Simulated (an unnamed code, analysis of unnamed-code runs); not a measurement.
# A hop of Cs in Cs2S (Pnma), charge −1

How high is the barrier when Cs changes place in Cs2S (Pnma)? The case: V_Cs hop (3.9 Å), charge −1, in a cell of 48 host atoms with 1 Cs taken out.

Calculated with the unnamed code; plane-wave PAW DFT, PBEsol; nudged elastic band between two relaxed defect structures at fixed charge in a uniform background.

Most raw output is cut from this account.

**1. The starting structure**

The cell holds 47 atoms: 31 Cs and 16 S. Its edges and angles: a = 14.353 Å, b = 14.353 Å, c = 14.353 Å, α = 107.3°, β = 136.8°, γ = 88.5°. It derives from Cs2S (space group Pnma). Nearest the centre at fractional (0.500, 0.750, 0.750): Cs29 at 1.96 Å, S37 at 2.78 Å, S35 at 2.79 Å, Cs10 at 3.64 Å, Cs16 at 3.65 Å, Cs26 at 4.22 Å, Cs31 at 4.22 Å, Cs6 at 4.60 Å. The cell carries charge −1.

The cell's shortest repeat is 10.6 Å.

**2. Relaxation of the start point, charge −1**

The ends come first: from an unrelaxed start the top is counted from too high an energy, and the barrier comes out too low. Small random displacements break the symmetry of the ideal sites, so that the defect can distort if it gains by it. The charge of −1 is set by the electron count, and a uniform background keeps the cell neutral.

qm1.start/input.yaml

```yaml
crystal:
  lattice:
    - [-8.50491852, 5.28657313, 10.28257706]
    - [8.50491852, -5.28657313, 10.28257706]
    - [8.50491852, 5.28657313, -10.28257706]
  atoms:
    - { symbol: Cs, position: [0.03976104, 0.40255727, 0.11279624] }
    - { symbol: Cs, position: [0.03976104, 0.90255727, 0.61279624] }
    - { symbol: Cs, position: [0.53976104, 0.40255727, 0.61279624] }
    - { symbol: Cs, position: [0.53976104, 0.90255727, 0.11279624] }
    - { symbol: Cs, position: [0.46023896, 0.09744273, 0.88720376] }
    - { symbol: Cs, position: [0.46023896, 0.59744273, 0.38720376] }
    - { symbol: Cs, position: [0.96023896, 0.09744273, 0.38720376] }
    - { symbol: Cs, position: [0.96023896, 0.59744273, 0.88720376] }
[... 35 atom lines left out ...]
    - { symbol: S, position: [0.18011895, 0.17730341, 0.24718447] }
    - { symbol: S, position: [0.18011895, 0.67730341, 0.74718447] }
    - { symbol: S, position: [0.68011895, 0.17730341, 0.74718447] }
    - { symbol: S, position: [0.68011895, 0.67730341, 0.24718447] }
total_charge: -1
basis:
  ecutwfc: 420
  xc_grid: 2
hamiltonian:
  xc: pbesol
kpoints:
  mp_grid: { grid: [1, 1, 1] }
scf:
  occupations: { method: fixed }
  max_iter: 60
output:
  forces: true
relax:
  f_tol: 0.015
  max_steps: 70
  random_displacement: { amplitude: 0.03, seed: 6834 }
```

Command:

```sh
> dft run input.yaml --threads 4 --pin off --max-ram 7536MiB --backend cpu --events-out ev --progress --plain --runs-dir out
```

Wall time 37 s (4 threads of Arm Neoverse V2, shared host); peak memory 1.7 GiB.

Relaxation path:

```csv
step,energy less that of the first step (eV),largest force component (eV/Å)
1,0.0000,0.4102
2,-0.3700,0.1590
3,-0.4662,0.0603
4,-0.4728,0.0336
5,-0.4800,0.0131
```

The atoms that moved most (Å, from the sites as typed, ahead of the random displacement, the mean shift of all atoms taken out):

```csv
atom,dx,dy,dz,length
Cs14,-0.083,-0.281,-0.142,0.325
Cs16,-0.083,0.279,-0.141,0.323
Cs6,0.208,0.233,-0.005,0.312
Cs8,0.207,-0.232,-0.006,0.311
Cs3,0.256,0.000,0.173,0.309
Cs29,-0.155,0.167,0.074,0.239
Cs31,-0.154,-0.167,0.074,0.239
Cs17,-0.180,0.000,-0.083,0.198
```

Neighbours of Cs29 at the end:

```csv
atom,distance (Å)
S37,3.337
S35,3.387
S45,3.396
S33,3.456
Cs10,3.902
Cs26,3.925
Cs4,4.005
Cs12,4.023
Cs16,4.053
```

Numbers from this step:

| Item | Value |
| --- | --- |
| free energy | -187361.1354 eV |
| largest move from the ideal geometry of this structure, a common shift of the far atoms taken out | 0.3466 Å |

The relaxation gained 0.480 eV and ended with a largest force component of 0.013 eV/Å.

**3. Relaxation of the end point, charge −1**

The end point is relaxed in the same cell and settings, so that the two energies compare.

qm1.end/input.yaml

```yaml
crystal:
  lattice:
    - [-8.50491852, 5.28657313, 10.28257706]
    - [8.50491852, -5.28657313, 10.28257706]
    - [8.50491852, 5.28657313, -10.28257706]
  atoms:
    - { symbol: Cs, position: [0.03976104, 0.40255727, 0.11279624] }
    - { symbol: Cs, position: [0.03976104, 0.90255727, 0.61279624] }
[... 1 atom line left out ...]
    - { symbol: Cs, position: [0.53976104, 0.90255727, 0.11279624] }
[... 1 atom line left out ...]
    - { symbol: Cs, position: [0.46023896, 0.59744273, 0.38720376] }
[... 3 atom lines left out ...]
    - { symbol: Cs, position: [0.46023896, 0.5730352, 0.86279624] }
[... 5 atom lines left out ...]
    - { symbol: Cs, position: [0.53976104, 0.9269648, 0.63720376] }
[... 9 atom lines left out ...]
    - { symbol: Cs, position: [0.16225816, 0.71519644, 0.30293828] }
[... 2 atom lines left out ...]
    - { symbol: Cs, position: [0.662045, 0.714622, 0.802577] }
[... 1 atom line left out ...]
    - { symbol: Cs, position: [0.83774184, 0.78480356, 0.19706172] }
[... 1 atom line left out ...]
    - { symbol: S, position: [0.18011895, 0.93293448, 0.50281553] }
[... 1 atom line left out ...]
    - { symbol: S, position: [0.68011895, 0.93293448, 0.00281553] }
[... 1 atom line left out ...]
    - { symbol: S, position: [0.31988105, 0.56706552, 0.49718447] }
[... 1 atom line left out ...]
    - { symbol: S, position: [0.81988105, 0.56706552, 0.99718447] }
[... 5 atom lines left out ...]
    - { symbol: S, position: [0.18011895, 0.67730341, 0.74718447] }
[... 1 atom line left out ...]
    - { symbol: S, position: [0.68011895, 0.67730341, 0.24718447] }
total_charge: -1
basis:
  ecutwfc: 420
  xc_grid: 2
hamiltonian:
  xc: pbesol
kpoints:
  mp_grid: { grid: [1, 1, 1] }
scf:
  occupations: { method: fixed }
  max_iter: 60
output:
  forces: true
relax:
  f_tol: 0.015
  max_steps: 70
  random_displacement: { amplitude: 0.03, seed: 6834 }
```

Elapsed: 34 s, on 4 threads; peak memory 1.7 GiB; 2.2 min of CPU time.

Relaxation path:

```csv
step,energy less that of the first step (eV),largest force component (eV/Å)
1,0.0000,0.4166
2,-0.4150,0.1257
3,-0.4970,0.0832
4,-0.5179,0.0131
5,-0.5179,0.0131
```

The atoms that moved most (Å, from the sites as typed, ahead of the random displacement, the mean shift of all atoms taken out):

```csv
atom,dx,dy,dz,length
Cs10,0.081,-0.277,0.134,0.319
Cs2,-0.207,0.240,0.012,0.318
Cs12,0.079,0.275,0.134,0.316
Cs4,-0.209,-0.236,0.010,0.315
Cs5,-0.244,0.003,-0.149,0.286
Cs29,0.158,-0.161,-0.075,0.237
Cs26,0.150,0.161,-0.080,0.234
S37,-0.169,0.001,-0.110,0.202
```

Neighbours of Cs29 at the end:

```csv
atom,distance (Å)
S35,3.341
S37,3.390
S43,3.399
S39,3.451
Cs16,3.903
Cs31,3.923
Cs6,4.011
Cs14,4.032
Cs10,4.055
```

Read from the output:

```yaml
free_energy: -187361.1349 eV
largest_move_from_the_ideal_geometry_of_this_structure_a_common_shift_of_the_far_atoms_taken_out: 0.3418 Å
```

The relaxation gained 0.518 eV and ended with a largest force component of 0.013 eV/Å. The end lies within 1 meV of the start.

**4. Nudged elastic band, charge −1**

5 movable images are laid between the ends on a pair-potential path, which keeps atoms from colliding in the first guess. Each image feels the true force across the path and a spring force along it. The highest image is set to climb to the top of the path.

This step: plane-wave PAW DFT, PBEsol; nudged elastic band between two relaxed defect structures at fixed charge in a uniform background.

qm1.neb/input.yaml

```yaml
crystal:
  lattice:
    - [-8.50491852, 5.28657313, 10.28257706]
    - [8.50491852, -5.28657313, 10.28257706]
    - [8.50491852, 5.28657313, -10.28257706]
  atoms:
    - { symbol: Cs, position: [0.04205246, 0.40422282, 0.11178524] }
    - { symbol: Cs, position: [0.03770621, 0.89701776, 0.60903986] }
    - { symbol: Cs, position: [0.54832234, 0.42607244, 0.62740037] }
    - { symbol: Cs, position: [0.5417011, 0.90451187, 0.11251268] }
    - { symbol: Cs, position: [0.45066772, 0.09476746, 0.87884004] }
    - { symbol: Cs, position: [0.48213466, 0.60944836, 0.4210044] }
    - { symbol: Cs, position: [0.96558754, 0.09479998, 0.39377595] }
    - { symbol: Cs, position: [0.93811034, 0.60934499, 0.87699679] }
    - { symbol: Cs, position: [0.45774613, 0.072831, 0.36470813] }
    - { symbol: Cs, position: [0.46012822, 0.56938377, 0.85902029] }
    - { symbol: Cs, position: [0.9607711, 0.07214197, 0.86102984] }
    - { symbol: Cs, position: [0.9668444, 0.5777302, 0.36062546] }
    - { symbol: Cs, position: [0.04558983, 0.42993791, 0.64149208] }
    - { symbol: Cs, position: [0.00644973, 0.91521223, 0.10535607] }
    - { symbol: Cs, position: [0.53822538, 0.42989891, 0.13415637] }
    - { symbol: Cs, position: [0.55943787, 0.91527787, 0.65829485] }
    - { symbol: Cs, position: [0.33380039, 0.1260908, 0.54189666] }
    - { symbol: Cs, position: [0.33494763, 0.64317399, 0.05798424] }
    - { symbol: Cs, position: [0.83915362, 0.15012166, 0.06068602] }
    - { symbol: Cs, position: [0.8419415, 0.63789976, 0.54566224] }
    - { symbol: Cs, position: [0.161413, 0.35309132, 0.44303266] }
    - { symbol: Cs, position: [0.16801134, 0.86132404, 0.95059068] }
    - { symbol: Cs, position: [0.65975291, 0.35309929, 0.94137308] }
    - { symbol: Cs, position: [0.66045148, 0.86133207, 0.44297206] }
    - { symbol: Cs, position: [0.16184609, 0.2170477, 0.80492799] }
    - { symbol: Cs, position: [0.16268597, 0.71441057, 0.30140089] }
    - { symbol: Cs, position: [0.66403319, 0.21715027, 0.30281172] }
    - { symbol: Cs, position: [0.33869019, 0.28787207, 0.20261619] }
    - { symbol: Cs, position: [0.35730655, 0.77936764, 0.7033458] }
    - { symbol: Cs, position: [0.83486013, 0.28785162, 0.69877939] }
    - { symbol: Cs, position: [0.82574062, 0.77939642, 0.17182649] }
    - { symbol: S, position: [0.18109312, 0.43346568, 0.00204777] }
    - { symbol: S, position: [0.17448667, 0.92499484, 0.50030206] }
    - { symbol: S, position: [0.68239193, 0.43520955, 0.50234053] }
    - { symbol: S, position: [0.68548104, 0.94778042, 0.01194305] }
    - { symbol: S, position: [0.31967672, 0.07024568, 0.99955182] }
    - { symbol: S, position: [0.30767373, 0.56016556, 0.48682754] }
    - { symbol: S, position: [0.82041835, 0.0702564, 0.50028342] }
    - { symbol: S, position: [0.82298375, 0.56018911, 1.00217708] }
    - { symbol: S, position: [0.31755882, 0.31496383, 0.7471217] }
    - { symbol: S, position: [0.3195089, 0.82587889, 0.25629676] }
    - { symbol: S, position: [0.82236933, 0.33181767, 0.25922519] }
    - { symbol: S, position: [0.82335091, 0.81710969, 0.74330556] }
    - { symbol: S, position: [0.17357769, 0.17001553, 0.2397231] }
    - { symbol: S, position: [0.1902184, 0.68122515, 0.75322524] }
    - { symbol: S, position: [0.67990602, 0.16992123, 0.74603874] }
    - { symbol: S, position: [0.6777264, 0.68120717, 0.24074676] }
total_charge: -1
basis:
  ecutwfc: 420
  xc_grid: 2
hamiltonian:
  xc: pbesol
kpoints:
  mp_grid: { grid: [1, 1, 1] }
scf:
  occupations: { method: fixed }
  max_iter: 60
output:
  forces: true
neb:
  images: 5
  f_tol: 0.03
  climbing: true
  initial_path: idpp
  max_iterations: 45
  order_check: false
  final_atoms:
    - { symbol: Cs, position: [0.03504082, 0.40394118, 0.10589954] }
    - { symbol: Cs, position: [0.06310818, 0.89036962, 0.62298221] }
    - { symbol: Cs, position: [0.5484193, 0.40393537, 0.61919896] }
    - { symbol: Cs, position: [0.51799267, 0.89018256, 0.0778444] }
[... 1 atom line left out ...]
    - { symbol: Cs, position: [0.45850764, 0.5949501, 0.38649607] }
[... 3 atom lines left out ...]
    - { symbol: Cs, position: [0.44057046, 0.58373951, 0.84097732] }
[... 5 atom lines left out ...]
    - { symbol: Cs, position: [0.53912709, 0.92952101, 0.6401562] }
[... 9 atom lines left out ...]
    - { symbol: Cs, position: [0.17367717, 0.71954772, 0.32668037] }
[... 2 atom lines left out ...]
    - { symbol: Cs, position: [0.64322566, 0.71964598, 0.79629666] }
[... 1 atom line left out ...]
    - { symbol: Cs, position: [0.83777532, 0.78539429, 0.19821318] }
[... 1 atom line left out ...]
    - { symbol: S, position: [0.17744576, 0.93968398, 0.49680971] }
[... 1 atom line left out ...]
    - { symbol: S, position: [0.69342955, 0.93964818, 0.0128977] }
[... 1 atom line left out ...]
    - { symbol: S, position: [0.31466024, 0.55117496, 0.4869644] }
[... 7 atom lines left out ...]
    - { symbol: S, position: [0.17644949, 0.68192623, 0.75556115] }
[... 1 atom line left out ...]
    - { symbol: S, position: [0.68066815, 0.67382063, 0.24324188] }
```

The job ended after 7.7 min (4 threads; peak memory 4.7 GiB).

Images along the path:

```csv
image,path (Å),energy (eV),"Cs29: x, y, z (Å)"
0,0.000,0.0000,"9.571, 1.487, 4.456"
1,0.820,0.0446,"9.325, 1.723, 4.566"
2,1.640,0.2182,"8.949, 2.134, 4.797"
3,2.460,0.3676,"8.496, 2.671, 5.078"
4,3.289,0.2211,"8.036, 3.185, 5.409"
5,4.118,0.0463,"7.667, 3.567, 5.699"
6,4.946,0.0005,"7.422, 3.806, 5.826"
```

Read from the output:

| Property | Result |
| --- | --- |
| free energy | -187360.7678 eV |
| barrier forward | 0.3676 eV |
| barrier backward | 0.3671 eV |
| end less start | 4.80e-4 eV |
| hop length | 3.446 Å |

Track of the atom that was set to move:

```csv
image,x (Å),y (Å),z (Å),nearest neighbour,distance (Å)
0,9.571,1.487,4.456,S,3.337
1,9.325,1.723,4.566,S,3.331
2,8.949,2.134,4.797,S,3.291
3,8.496,2.671,5.078,S,3.266
4,8.036,3.185,5.409,S,3.296
5,7.667,3.567,5.699,S,3.332
6,7.422,3.806,5.826,S,3.341
```

The band met its tolerance of 0.03 eV/Å after 9 iterations, with image 3 on top (the start counts as 0). Cs29, which moves farthest between the ends, has 4 S at 3.34 to 3.46 Å nearest at the start and 2 S at 3.27 Å at the top.

(Part 1 of 2 ends here.)

[Logs are printed without paths, hosts, clocks, repeated set-up lines and the standing remarks that a program may print on its own settings, such as how far it seeks lower states.]

[Hosts, paths, dates, database ids (printed as entryN), source tags and the programs' standing remarks are cut or masked in the printed files.]
